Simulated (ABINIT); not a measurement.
# Single-oscillator fit to the computed refractive index of GaP below the direct absorption edge

Gallium phosphide is used in waveguides and small resonators, where the refractive index sets the resonance wavelengths and the group index sets their spacing and the delay of pulses. A formula with two constants would spare the designer a full spectrum. Here the constants are fitted to a computed index at two low photon energies, and the formula is then tried closer to the edge. The first attempt at the fit contains an error, which a check exposes and which is put right further on.

## From the absorption spectrum to one oscillator

Where the crystal does not absorb, $\varepsilon_2=0$ and $\varepsilon_1=n^2$. The Kramers–Kronig relation then gives the index from the absorption at higher energies $E'$:

$$n^2(E)-1=\frac{2}{\pi}\int\frac{E'\,\varepsilon_2(E')}{E'^2-E^2}\,dE'$$

The one approximation is to gather all the absorption into a single sharp line at $E_0$, $\varepsilon_2=\tfrac{\pi}{2}E_d\,\delta(E'-E_0)$. This yields the form of Wemple and DiDomenico,

$$n^2-1=\frac{E_dE_0}{E_0^2-E^2},\qquad y\equiv\frac{1}{n^2-1}=\frac{E_0}{E_d}-\frac{E^2}{E_0E_d}$$

so that $y$ is a straight line in $E^2$. Expanding both expressions for $n^2-1$ in powers of $E^2$ and matching the first two terms shows what $E_0$ stands for:

$$E_0^2=\frac{M_{-1}}{M_{-3}},\qquad M_r=\frac{2}{\pi}\int E'^{\,r}\varepsilon_2(E')\,dE'$$

It is a mean of $E'^2$ with weight $\varepsilon_2/E'^3$, which favours the low-energy side of the absorption.

| quantity | symbol | value | unit | origin |
| --- | --- | --- | --- | --- |
| origin of the cell | $\text{cell}$ | measured (diffraction) | – | structure |
| k-point mesh of the calculation | $\mathbf{k}$ | 10×10×10 | – | setting of the run |
| Lorentzian broadening of the spectrum | $\eta$ | 0.04 | eV | setting of the run |
| least direct gap | $E_g^{dir}$ | 2.120 | eV | computed [1] |
| first photon energy | $E_a$ | 0.52 | eV | chosen condition |
| ε₁ there | $\varepsilon_a$ | 11.510 | – | computed [2] |
| second photon energy | $E_b$ | 1.08 | eV | chosen condition |
| ε₁ there | $\varepsilon_b$ | 12.123 | – | computed [2] |
| photon energy of the prediction | $E_c$ | 1.48 | eV | chosen condition |
| least gap (indirect), without dipole strength at fixed ions | $E_g^{ind}$ | 1.356 | eV | computed [1] |

[1] Computed: ABINIT 10.8.3, DFT, LDA, plane waves with norm-conserving potentials (PseudoDojo 0.4.1), scalar-relativistic, ground state, bands on a dense mesh and velocity matrix elements.

[2] Computed: ABINIT 10.8.3, DFT, LDA, plane waves with norm-conserving potentials (PseudoDojo 0.4.1), scalar-relativistic, independent-particle linear optical response without local fields.

Constants: $hc$ = 1239.8 eV nm.

The crystal is the cubic zinc-blende phase; starting structures of one or more of the runs came from the Crystallography Open Database. For the runs the measured cell was compressed by about 6 % in volume, so the gaps and the fitted constants belong to compressed GaP and not to the crystal at ambient pressure. The least computed gap is indirect and lies below the energy of the prediction, $E_c=1.48$ eV. With the ions held fixed, transitions across it have no dipole strength, so the edge that matters to this calculation is the direct one at 2.120 eV.

## First attempt at the oscillator energy

Two points fix the line. Eliminating $E_d$ between them leaves

$$E_0^2=E_a^2+\frac{y_a\,(E_b^2-E_a^2)}{y_a-y_b}$$

The indices are the roots of the tabulated $\varepsilon_1$, namely $\sqrt{11.510}$ and $\sqrt{12.123}$. With the reciprocals formed from them,

$$E_0=\sqrt{0.5200^2+\frac{\dfrac{1}{\sqrt{11.510}-1}\,(1.080^2-0.5200^2)}{\dfrac{1}{\sqrt{11.510}-1}-\dfrac{1}{\sqrt{12.123}-1}}}\ \text{eV}=5.02\ \text{eV}$$

A line drawn through two points must return both. If the oscillator law is made to pass through the first point, it predicts the fractional rise of $n^2-1$ up to the second:

$$\frac{E_b^2-E_a^2}{E_0^2-E_b^2}=\frac{0.8960}{5.02^2-1.080^2}=0.037$$

The data give

$$\frac{12.123-11.510}{11.510-1}=0.058$$

The second point is missed by far more than rounding allows.

## The fault and the corrected fit

The reciprocals were formed from $n-1$, whereas the law holds for $n^2-1$, the susceptibility, which is what an oscillator's polarisation contributes to. Since $n^2-1=(n-1)(n+1)$ and $n+1$ also grows with energy, $n-1$ rises less steeply. The weaker dispersion was read as an oscillator lying too high.

The tabulated $\varepsilon_1$ is already $n^2$, and no root is needed:

$$y_a=\frac{1}{11.510-1}=0.095147,\qquad y_b=\frac{1}{12.123-1}=0.089904$$

Minus the slope, and the intercept, are

$$s=\frac{1}{E_0E_d}=\frac{0.095147-0.089904}{1.080^2-0.5200^2}=\frac{0.005243}{0.8960}=0.005852\ \text{eV}^{-2}$$

$$y_0=\frac{E_0}{E_d}=0.095147+0.005852\times0.5200^2=0.096729$$

The two constants follow:

$$E_0=\sqrt{\frac{y_0}{s}}=\sqrt{\frac{0.096729}{0.005852}}=4.07\ \text{eV}$$

$$E_d=\frac{1}{\sqrt{y_0s}}=\frac{1}{\sqrt{0.096729\times0.005852}}=42.0\ \text{eV}$$

The check now gives $0.8960/(4.07^2-1.080^2)=0.058$, as it should. The oscillator lies at $4.07/2.120=1.92$ times the least direct gap, well inside the absorption band.

## Predictions from the line

At zero photon energy,

$$n^2(0)=1+\frac{1}{y_0}=1+\frac{1}{0.096729}=11.34$$

The energy $E_c$ corresponds to the wavelength $\lambda_c=1239.8/1.480=837.7$ nm. The index there is

$$n_c=\sqrt{1+\frac{1}{0.096729-0.005852\times1.480^2}}=\sqrt{1+\frac{1}{0.08391}}=3.594$$

Differentiating $n^2-1=1/(y_0-sE^2)$ gives the group index:

$$n_g=n+E\frac{dn}{dE}=n+\frac{(n^2-1)^2sE^2}{n}$$

$$n_g=3.594+\frac{(3.594^2-1)^2\times0.005852\times1.480^2}{3.594}=4.100$$

## How well one oscillator serves

| quantity | this estimate | held against | unit | estimate less reference |
| --- | --- | --- | --- | --- |
| index at the third energy, against the root of the computed ε₁ | 3.594 | 3.602 (a) | – | −0.0080 (−0.2 %) |
| group index, against a centred difference of the computed index curve | 4.100 | 4.175 (a) | – | −0.075 (−1.8 %) |
| static limit, against the computed ε∞ (independent particles) | 11.34 | 11.34 (a) | – | 0 (+0.0 %) |
| oscillator energy, beside the highest peak of the computed ε₂ (a related, not identical, quantity) | 4.07 | 4.480 (a) | eV | −0.41 (−9.2 %) |

(a) Full calculation, as in [2].

The references belong to the same computed spectrum as the two inputs, so the comparison tests the shape of the oscillator law and not the calculation behind it. The static limit agrees within the printed digits, after a short extrapolation. The index at $E_c$ is low by only 0.2 %. The group index is low by 1.8 %, which understates the fault: the dispersive part $n_g-n$ falls short by the fraction $(0.075-0.0080)/(4.175-3.602)$, about 12 %.

The sign of these misses can be shown. Let the real absorption be many lines at energies $E_j$ with positive strengths $f_j$, and write $x=E^2$ and $S_k=\sum_j f_j/(E_j^2-x)^k$. Then $n^2-1=S_1$, and

$$\frac{d^2}{dx^2}\frac{1}{S_1}=\frac{2\,(S_2^2-S_1S_3)}{S_1^3}\le0$$

by the Cauchy–Schwarz inequality. The true curve of $y$ bends downwards, and a line through two of its points runs above it outside their interval. Above $E_b$ the fit therefore gives too small an index and too small a slope. Physically, the transitions near the direct edge gain weight as the photon energy approaches them, and a single line at $E_0$ cannot show this. The shortfall must grow further towards the edge.

The highest peak of the computed $\varepsilon_2$, at 4.480 eV, is a related quantity and not a target for $E_0$. The weight $\varepsilon_2/E'^3$ draws the mean towards lower energies, which is consistent with $E_0$ lying below the peak.

For this computed spectrum, then, the pair $E_0=4.07$ eV and $E_d=42.0$ eV serves well for the index up to $E_c$, but falls short where the dispersion itself matters: the spacing of resonator modes, which goes as $1/n_g$, would come out about 2 % too wide at $E_c$. For a real crystal at ambient pressure the constants should be refitted to measured indices. The local-density gap is too small, so the computed dispersion at a given wavelength is too strong, though excitons, absent here, would return some strength towards the edge. The static limit is also purely electronic: in this polar crystal the lattice lowers the index in the infrared, and the formula must not be carried down to the phonon energies.

Wall times in the study that this comes from, which may hold more runs than are used here (ABINIT, LDA, GaP, 2 atoms, k-mesh 10×10×10, cutoff 90 Ry), on shared hosts:

| run | hardware | wall time |
| --- | --- | --- |
| SCF | 4 MPI ranks of Intel Xeon at 2.70GHz | 61 s |
| optical spectrum | 4 threads of Intel Xeon at 2.70GHz | 0.88 s |

Each time is that of one step. Some steps read the files of earlier runs, which need not all be listed here.
